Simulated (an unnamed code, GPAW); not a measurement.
# Polarisability and absorbance of two-dimensional HgI2 (model structure)

A sheet has no bulk dielectric constant, so the results for HgI2 (model structure) are given per area. The cell was made here by substitution or stacking, whether or not such a phase is known. The cell is first relaxed with the unnamed code.

Program: GPAW 26.7.0. Level of theory: DFT, PBE, plane-wave PAW (GPAW data sets), scalar-relativistic, RPA, optical limit. Results are calculated unless marked as measured.

**1. Starting point**

The cell holds 3 atoms: 1 Hg and 2 I. Cell: a = 4.240 Å, b = 4.240 Å, c = 30.469 Å, α = 90.0°, β = 90.0°, γ = 60.0°. All Cd replaced by Hg in a single layer of CdI2. Vacuum lies along c. The height across the vacuum is the one that the program set for its solve, not the one typed.

**2. Relaxation**

The structure was built or cut out here, so it is relaxed before any spectrum is computed.

This step: DFT, PBE, plane-wave PAW, default files, scalar-relativistic, relaxation (unnamed code).

Input file input.yaml:

```yaml
crystal:
  lattice:
    - [4.2395461628, 0.0, 0.0]
    - [2.1197730814, 3.6715546775, 0.0]
    - [0.0, 0.0, 19.42214369]
  atoms:
    - { symbol: Hg, position: [0.0, 0.0, 0.5] }
    - { symbol: I, position: [0.6666666667, 0.6666666667, 0.41415565] }
    - { symbol: I, position: [0.3333333333, 0.3333333333, 0.58584435] }
  periodic: [true, true, false]
kpoints:
  mp_grid: { grid: [6, 6, 1] }
scf:
  occupations: { method: fermi_dirac, width: 0.05 }
hamiltonian:
  xc: pbe
output:
  forces: true
  stress: true
  write_density: true
  write_potential: true
  elf: true
  volumetric_format: npy
relax:
  f_tol: 0.02
  max_steps: 50
  cell: {}
```

Command:

```console
> dft run input.yaml --threads 1 --pin off --max-ram 4096MiB --backend cpu --events-out ev --progress --plain --runs-dir out
```

Numbers of over 12 decimals in the logs are rounded to 6 here.

The program printed:

```text
Warning: crystal.periodic: the lattice vector that does not repeat stood 0.000° off the slab's normal, 19.422 Å along it as the deck builds it. The run solves the slab on a vector along the normal, 30.469 Å long, with every atom where it was (on the deck's vector they left 16.09 Å outside them, and the widest stretch free of ions among them is 1.67 Å). A fractional position that the run reports is one of the run's ce [...]
crystal.periodic: the lattice vector that does not repeat stood 0.000° off the slab's normal, 19.422 Å along it as the deck builds it. The run solves the slab on a vector along the normal, 30.469 Å long, with every atom where it was (on the deck's vector they left 16.09 Å outside them, and the widest stretch free of ions among them is 1.67 Å). A fractional position that the run reports is one of the run's cell, which [...]
Engine: dft, aarch64-unknown-linux-gnu
Pseudopotentials: kind: paw
Pseudopotential: Hg, paw, valence charge 20, recommended cutoff 420 eV (normal), Hg.paw
Pseudopotential: I, paw, valence charge 17, recommended cutoff 420 eV (normal), I.paw
Functional definition: PBE
  parameter kappa = 0.804
  parameter beta = 0.066725
  exchange = pbe_x(kappa = kappa, mu = beta*pi^2/3)
  correlation = pbe_c(beta = beta)
Crystal: 3 atoms, lattice volume = 474.274 Å³
Basis set: ecut = 420 eV, 9215 PW (Γ), exchange–correlation on 60×60×432 points (8 copies of the dense FFT grid, shifted against one another)
Bands: 33, of which v1, the nominal top of the filled ones, is band 27 counted from 1 (26 counted from 0)
Symmetry: 12 space group operations
Space group: P-3m1 (ITA 164), of the structure as read, at distance tolerance 7.8e-5 Å
k-points: 7 of 36
Non-local potential: Hg, projectors of the file, l = 0: 3, l = 1: 2, l = 2: 2, l = 3: 1
Non-local potential: I, projectors of the file, l = 0: 2, l = 1: 2, l = 2: 2, l = 3: 2
PAW form: soft (Blöchl's): semilocal exchange-correlation on the pseudo side does not see the compensation charge
PAW one-centre angular grid: Hg, 590 points (default); XC on 64 Gauss nodes
PAW one-centre angular grid: I, 590 points (default); XC on 64 Gauss nodes
Initial density: superposition of atomic densities (neutral atoms: chi_scale 0, normalization atom), corrected by the library's trained network
Initial wavefunctions: pseudopotential atomic-orbital guess
Functional: x = pbe(κ = 0.804, μ = 0.219515), c = pbe(β = 0.066725)
SCF iter   1: F=—  HF=-28839.833631 eV  |F-HF|=—  |Δ(HF+E_count)|=         —  Δρ=5.52e-4  dr2=3.10e-3  ethr=1.77e-3  ⟨swp⟩=17.7  Hψ=1653  notcnv=0  defer=2
preconditioner: auto → Resta (q_TF=auto, 1.899 Å⁻¹)  ε∞=1.7  [insulator: Δε(μ)=1.509 eV  Ē_g=10.614 eV  σ=0.050 eV  W_gap=1.00  n_scr=60 (ndim 8)  ℏωp=8.7 eV  f_vac=0.766  D(μ)=0.00/eV (n_scr^D=0)  ε∞_Penn≈1.7  vacuum switching on, ρ_ref=8.2e-3 e/Å³]
SCF iter   2: F=—  HF=-28839.839508 eV  |F-HF|=—  |Δ(HF+E_count)|=   5.88e-3  Δρ=3.17e-4  dr2=6.22e-4  ethr=5.74e-6  ⟨swp⟩=3.7  Hψ=669  notcnv=0  defer=9
SCF iter   3: F=—  HF=-28839.839577 eV  |F-HF|=—  |Δ(HF+E_count)|=   6.85e-5  Δρ=1.63e-4  dr2=7.33e-5  ethr=1.15e-6  ⟨swp⟩=4.0  Hψ=501  notcnv=0  defer=9
SCF iter   4: F=—  HF=-28839.839637 eV  |F-HF|=—  |Δ(HF+E_count)|=   6.00e-5  Δρ=4.27e-5  dr2=6.80e-6  ethr=1.36e-7  ⟨swp⟩=3.7  Hψ=519  notcnv=0  defer=9
SCF iter   5: F=—  HF=-28839.839641 eV  |F-HF|=—  |Δ(HF+E_count)|=   4.53e-6  Δρ=1.34e-5  dr2=9.18e-7  ethr=1.26e-8  ⟨swp⟩=2.6  Hψ=429  notcnv=0  defer=9
SCF iter   6: F=-28839.839643 eV  HF=-28839.839643 eV  |F-HF|=7.80e-8  |Δ(HF+E_count)|=   1.72e-6  Δρ=4.33e-6  dr2=9.11e-8  ethr=1.85e-10  ⟨swp⟩=12.3  Hψ=2041  notcnv=0
SCF 1 converged in 6 iterations: F = -28839.839643 eV  dr2 = 9.11e-8
  greatest PAW one-centre occupation: 1.000 electrons in one spin orbital (limit 2), on the Hg atom at site 0 (counted from 0), in its partial waves of l = 0
relax step   1: F+E_penalty+E_count = -28839.83964291 eV  Δ(F+E_penalty+E_count) = +0.000e0 eV  max|allowed force component| = 6.881e-1 eV/Å  Δτ_max = 0.0000 Å  P = +2.558 N/m  Ω = 474.274 Å³  fix = [c, alpha, beta]  reactions: c +0.000 N/m  (6 SCF iters, dr2 threshold 1.00e-7 eV, accepted)
Crystal: 3 atoms, lattice volume = 483.294 Å³
Basis set: ecut = 420 eV, 9443 PW (Γ), exchange–correlation on 60×60×432 points (8 copies of the dense FFT grid, shifted against one another)
Initial density: handed on by an earlier stage of this run
Initial wavefunctions: those handed on with the density
iter 1 solved again at ethr=3.09e-5 eV; its pass at ethr=3.10e-3 eV (dr2=1.67e-2 eV) is discarded
SCF iter   1: F=—  HF=-28839.920045 eV  |F-HF|=—  |Δ(HF+E_count)|=         —  Δρ=2.39e-3  dr2=1.60e-2  ethr=3.09e-5  ⟨swp⟩=3.6  Hψ=1619  notcnv=0
preconditioner: auto → Resta (q_TF=auto, 1.893 Å⁻¹)  ε∞=1.7  [insulator: Δε(μ)=1.172 eV  Ē_g=10.289 eV  σ=0.050 eV  W_gap=1.00  n_scr=72 (ndim 8)  ℏωp=8.6 eV  f_vac=0.754  D(μ)=0.00/eV (n_scr^D=0)  ε∞_Penn≈1.7  vacuum switching on, ρ_ref=7.7e-3 e/Å³]
SCF iter   2: F=—  HF=-28839.917449 eV  |F-HF|=—  |Δ(HF+E_count)|=   2.60e-3  Δρ=1.15e-3  dr2=3.15e-3  ethr=2.97e-5  ⟨swp⟩=2.1  Hψ=302  notcnv=0
SCF iter   3: F=—  HF=-28839.917565 eV  |F-HF|=—  |Δ(HF+E_count)|=   1.16e-4  Δρ=2.03e-4  dr2=1.73e-4  ethr=5.84e-6  ⟨swp⟩=3.0  Hψ=459  notcnv=0
SCF iter   4: F=—  HF=-28839.917465 eV  |F-HF|=—  |Δ(HF+E_count)|=   1.00e-4  Δρ=5.40e-5  dr2=2.80e-5  ethr=3.20e-7  ⟨swp⟩=2.9  Hψ=419  notcnv=0
SCF iter   5: F=—  HF=-28839.917467 eV  |F-HF|=—  |Δ(HF+E_count)|=   1.61e-6  Δρ=2.09e-5  dr2=4.46e-6  ethr=5.18e-8  ⟨swp⟩=3.0  Hψ=433  notcnv=0
SCF iter   6: F=-28839.917467 eV  HF=-28839.917467 eV  |F-HF|=2.31e-7  |Δ(HF+E_count)|=   6.05e-8  Δρ=6.43e-6  dr2=1.57e-7  ethr=5.56e-10  ⟨swp⟩=12.9  Hψ=1997  notcnv=0
SCF 2 converged in 6 iterations: F = -28839.917467 eV  dr2 = 1.57e-7
relax step   2: F+E_penalty+E_count = -28839.91746684 eV  Δ(F+E_penalty+E_count) = -7.782e-2 eV  max|allowed force component| = 3.221e-1 eV/Å  Δτ_max = 0.1948 Å  P = +0.121 N/m  Ω = 483.294 Å³  energy of the carried Pulay correction = -3.234e-4 eV  fix = [c, alpha, beta]  reactions: c +0.000 N/m  (6 SCF iters, dr2 threshold 3.00e-7 eV, accepted)
Crystal: 3 atoms, lattice volume = 491.514 Å³
Basis set: ecut = 420 eV, 9599 PW (Γ), exchange–correlation on 60×60×432 points (8 copies of the dense FFT grid, shifted against one another)
iter 1 solved again at ethr=8.08e-6 eV; its pass at ethr=3.10e-3 eV (dr2=4.37e-3 eV) is discarded
SCF iter   1: F=—  HF=-28839.953682 eV  |F-HF|=—  |Δ(HF+E_count)|=         —  Δρ=1.09e-3  dr2=4.46e-3  ethr=8.08e-6  ⟨swp⟩=3.3  Hψ=1538  notcnv=0
preconditioner: auto → Resta (q_TF=auto, 1.888 Å⁻¹)  ε∞=1.7  [insulator: Δε(μ)=1.316 eV  Ē_g=10.351 eV  σ=0.050 eV  W_gap=1.00  n_scr=72 (ndim 8)  ℏωp=8.5 eV  f_vac=0.760  D(μ)=0.00/eV (n_scr^D=0)  ε∞_Penn≈1.7  vacuum switching on, ρ_ref=7.8e-3 e/Å³]
SCF iter   2: F=—  HF=-28839.952689 eV  |F-HF|=—  |Δ(HF+E_count)|=   9.93e-4  Δρ=5.09e-4  dr2=8.00e-4  ethr=8.08e-6  ⟨swp⟩=2.0  Hψ=289  notcnv=0
SCF iter   3: F=—  HF=-28839.952596 eV  |F-HF|=—  |Δ(HF+E_count)|=   9.25e-5  Δρ=1.82e-4  dr2=2.38e-4  ethr=1.48e-6  ⟨swp⟩=2.7  Hψ=338  notcnv=0
SCF iter   4: F=—  HF=-28839.952444 eV  |F-HF|=—  |Δ(HF+E_count)|=   1.53e-4  Δρ=4.51e-5  dr2=7.02e-6  ethr=4.41e-7  ⟨swp⟩=3.0  Hψ=375  notcnv=0
SCF iter   5: F=—  HF=-28839.952447 eV  |F-HF|=—  |Δ(HF+E_count)|=   3.11e-6  Δρ=1.62e-5  dr2=1.25e-6  ethr=1.30e-8  ⟨swp⟩=2.9  Hψ=398  notcnv=0
SCF iter   6: F=-28839.952447 eV  HF=-28839.952447 eV  |F-HF|=2.79e-8  |Δ(HF+E_count)|=   5.83e-8  Δρ=3.26e-6  dr2=3.99e-8  ethr=5.56e-10  ⟨swp⟩=13.4  Hψ=1860  notcnv=0
SCF 3 converged in 6 iterations: F = -28839.952447 eV  dr2 = 3.99e-8
relax step   3: F+E_penalty+E_count = -28839.95244674 eV  Δ(F+E_penalty+E_count) = -3.498e-2 eV  max|allowed force component| = 6.406e-2 eV/Å  Δτ_max = 0.0810 Å  P = +0.324 N/m  Ω = 491.514 Å³  energy of the carried Pulay correction = -6.128e-4 eV  fix = [c, alpha, beta]  reactions: c +0.000 N/m  (6 SCF iters, dr2 threshold 3.00e-7 eV, accepted)
[...]
relax step   4: F+E_penalty+E_count = -28839.95842063 eV  Δ(F+E_penalty+E_count) = -5.974e-3 eV  max|allowed force component| = 2.396e-2 eV/Å  Δτ_max = 0.0376 Å  P = +0.223 N/m  Ω = 500.071 Å³  energy of the carried Pulay correction = -9.089e-4 eV  fix = [c, alpha, beta]  reactions: c +0.000 N/m  (6 SCF iters, dr2 threshold 2.56e-7 eV, accepted)
[...]
relax step   5: F+E_penalty+E_count = -28839.95942923 eV  Δ(F+E_penalty+E_count) = -1.009e-3 eV  max|allowed force component| = 2.150e-3 eV/Å  Δτ_max = 0.0037 Å  P = +0.022 N/m  Ω = 505.154 Å³  energy of the carried Pulay correction = -1.082e-3 eV  fix = [c, alpha, beta]  reactions: c +0.000 N/m  (5 SCF iters, dr2 threshold 6.96e-8 eV, accepted)
Initial wavefunctions: pseudopotential atomic-orbital guess (no wavefunctions were taken with the density)
iter 1 solved again at ethr=2.81e-7 eV; its pass at ethr=3.10e-3 eV (dr2=1.52e-4 eV) is discarded
SCF iter   1: F=—  HF=-28839.928997 eV  |F-HF|=—  |Δ(HF+E_count)|=         —  Δρ=4.15e-4  dr2=2.90e-5  ethr=2.81e-7  ⟨swp⟩=6.6  Hψ=2412  notcnv=0
preconditioner: auto → Resta (q_TF=auto, 1.880 Å⁻¹)  ε∞=1.7  [insulator: Δε(μ)=1.424 eV  Ē_g=10.291 eV  σ=0.050 eV  W_gap=1.00  n_scr=72 (ndim 8)  ℏωp=8.4 eV  f_vac=0.763  D(μ)=0.00/eV (n_scr^D=0)  ε∞_Penn≈1.7  vacuum switching on, ρ_ref=7.7e-3 e/Å³]
SCF iter   2: F=—  HF=-28839.949402 eV  |F-HF|=—  |Δ(HF+E_count)|=   2.04e-2  Δρ=2.08e-4  dr2=6.79e-6  ethr=5.38e-8  ⟨swp⟩=3.3  Hψ=413  notcnv=0
SCF iter   3: F=—  HF=-28839.957770 eV  |F-HF|=—  |Δ(HF+E_count)|=   8.37e-3  Δρ=8.23e-5  dr2=1.72e-6  ethr=1.26e-8  ⟨swp⟩=4.0  Hψ=466  notcnv=0
SCF iter   4: F=—  HF=-28839.960123 eV  |F-HF|=—  |Δ(HF+E_count)|=   2.35e-3  Δρ=1.72e-5  dr2=4.14e-7  ethr=3.18e-9  ⟨swp⟩=4.3  Hψ=495  notcnv=0  defer=1
SCF iter   5: F=—  HF=-28839.960291 eV  |F-HF|=—  |Δ(HF+E_count)|=   1.69e-4  Δρ=2.38e-6  dr2=2.98e-8  ethr=7.67e-10  ⟨swp⟩=3.4  Hψ=415  notcnv=0  defer=1
SCF iter   6: F=—  HF=-28839.960295 eV  |F-HF|=—  |Δ(HF+E_count)|=   3.94e-6  Δρ=6.18e-7  dr2=1.81e-9  ethr=5.51e-11  ⟨swp⟩=3.1  Hψ=446  notcnv=0  defer=2
SCF iter   7: F=—  HF=-28839.960296 eV  |F-HF|=—  |Δ(HF+E_count)|=   1.10e-7  Δρ=1.55e-7  dr2=1.25e-10  ethr=3.35e-12  ⟨swp⟩=3.4  Hψ=479  notcnv=0  defer=2
SCF iter   8: F=-28839.960296 eV  HF=-28839.960296 eV  |F-HF|=2.36e-9  |Δ(HF+E_count)|=   3.19e-8  Δρ=3.90e-8  dr2=8.92e-12  ethr=1.00e-12  ⟨swp⟩=24.0  Hψ=1673  notcnv=0
SCF 6 converged in 8 iterations: F = -28839.960296 eV  dr2 = 8.92e-12
relax step   6: F+E_penalty+E_count = -28839.96029555 eV  Δ(F+E_penalty+E_count) = -8.663e-4 eV  max|allowed force component| = 2.252e-3 eV/Å  Δτ_max = 0.0000 Å  P = +0.016 N/m  Ω = 505.154 Å³  fix = [c, alpha, beta]  reactions: c +0.000 N/m  stress off target by 1.56e-2 N/m on what of the cell is left free  SCF on the basis re-selected at this cell (its energy is not comparable with the rows above)  (8 SCF iters)
basis re-selected at this cell: Δ(F+E_penalty+E_count) = -8.663e-4 eV, ΔP = -0.006 N/m vs the last step (what re-selecting the basis moved, of the pressure what is left beyond the Pulay correction that the steps carried, after the strain that the cell walked since its last selection, with what the two solves' SCF thresholds leave and, on support functions, any second-order correction that the steps lacked; it is no m [...]
SCF converged after 8 iterations
Free energy (F): -28839.960296 eV
Harris-Foulkes:  -28839.960296 eV  (|F-HF|=2.36e-9)
Internal energy: -28839.960295 eV  (E = F + TS)
E sigma→0 (E₀):  -28839.960295 eV
Entropy (-TS):   -0.000000 eV (-0.000 meV/atom)
Fermi energy:    -5.477076 eV
--- Per-component energies (eV) ---
  E_band       = -1934.950802
  E_kinetic    = 978.310687
  E_local      = -101382.252911  (includes V_loc(G=0)·N_el)
  E_nonlocal   = -108.153583
  E_hartree    = 50182.759662
  E_xc         = -474.310476
  E_vxc        = -516.409904  (∫ρ·V_xc dr)
  E_paw        = -19575.979596  (= ΣΔE_a)
  E_vpaw       = -1271.964867  (= ΣTr[D̂ρ^β])
  E_aug_tail   = 0.000917  (compensation charges beyond the density's cutoff)
  E_ewald      = 41539.665004
  E_smearing   = -0.000000  (= −TS)
  E_closure    = -0.000000  (closes the sum)
  Σ components = -28839.960296   (vs F -28839.960296, Δ=0.00e0)
--- Forces (eV/Å), atoms counted from 1 ---
  atom   1  Hg     0.00000000     0.00000000     0.00000000
  atom   2  I      0.00000000     0.00000000     0.00225221
  atom   3  I     -0.00000000    -0.00000000    -0.00225221
  max |Σ_I F_I| component: 4.34e-19 eV/Å
--- 2D stress c σ (N/m, compression-positive) ---
        0.015616       0.000000      -0.000000
        0.000000       0.015616       0.000000
       -0.000000       0.000000       0.000000
  P = ½ c Tr σ = 0.0156 N/m
--- Band table (eV; the first three rows and the last of 7) ---
  k-point 0: bands = [... 23 lower, -6.7140, -6.7140, -6.2013, -6.2013, -4.4582, -1.8462, -0.4070, -0.3872, ... 2 higher]
  k-point 1: bands = [... 23 lower, -7.0435, -6.9530, -6.7960, -6.2516, -4.0963, -1.2368, -0.6102, -0.2076, ... 2 higher]
  k-point 2: bands = [... 23 lower, -7.6115, -7.3986, -6.6726, -6.3313, -4.4368, -1.1756, 0.0043, 0.5175, ... 2 higher]
  k-point 6: bands = [... 23 lower, -8.3488, -8.1556, -6.7112, -6.7112, -4.2543, -0.1761, -0.1761, 1.1413, ... 2 higher]
  the weakly bound empty levels are not read free of the cell's end (no_gap_told)
--- Relaxed structure (5 steps of the walk, 5 accepted, 1 SCFs on fresh bases) ---
  F+E_penalty+E_count = -28839.96029555 eV   max|allowed force component| = 2.252e-3 eV/Å   (the final SCF, on the basis selected at the relaxed cell)
  cell:  # Å, volume = 505.1539 Å³
    - [4.375388, 0.0, 0]
    - [2.187694, 3.789197, 0]
    - [0, 0, 30.469125]
  atoms:
    - { symbol: Hg, position: [0, 0, 0.318718] }
    - { symbol: I, position: [0.666667, 0.666667, 0.261621] }
    - { symbol: I, position: [0.333333, 0.333333, 0.375816] }
```

It took 41 s on 1 thread of Arm Neoverse V2, shared host; peak memory 0.62 GiB.

With the open boundary the program solves in a cell lengthened to 30.5 Å along the normal; volumes below are of that cell.

The steps of the relaxation:

```csv
step,energy less that of the first step (eV),largest force component (eV/Å),volume (Å³)
1,0.0000,0.6881,474.27
2,-0.0778,0.3221,483.29
3,-0.1128,0.0641,491.51
4,-0.1188,0.0240,500.07
5,-0.1198,0.0022,505.15
6*,-0.1207,0.0023,505.15
```

Relaxation steps marked * repeat the geometry before them on a plane-wave basis chosen anew for their cell, so energy and pressure can jump there.

The run keeps the 12 symmetry operations that it works with, so distortions that break them were not tested.

```csv
cell as run,before,after,change
a (Å),4.240,4.375,+3.2 %
b (Å),4.240,4.375,+3.2 %
```

The atoms that moved most (Å, along periodic axes as changes of fractional coordinates times the final cell, across vacuum about the mean position):

```
atom     dx     dy      dz  length
  I2  0.000  0.000  -0.072   0.072
  I3  0.000  0.000   0.072   0.072
```

Final coordinates:

```xyz
3
Lattice="4.3754 0.0000 0.0000 2.1877 3.7892 0.0000 0.0000 0.0000 30.4691" Properties=species:S:1:pos:R:3
Hg    0.0000    0.0000    9.7111
I     4.3754    2.5261    7.9714
I     2.1877    1.2631   11.4508
```

The relaxation ends with a largest force component of 0.0023 eV/Å.

[end of part 1 of 2]

[Machine, clock and banner lines and Python warnings are left out of the logs.]

[Logs are printed without paths, hosts, clocks, repeated set-up lines and the standing remarks that a program may print on its own settings, such as how far it seeks lower states.]

[Hosts, paths, dates, database ids (printed as entryN), source tags and the programs' standing remarks are cut or masked in the printed files.]
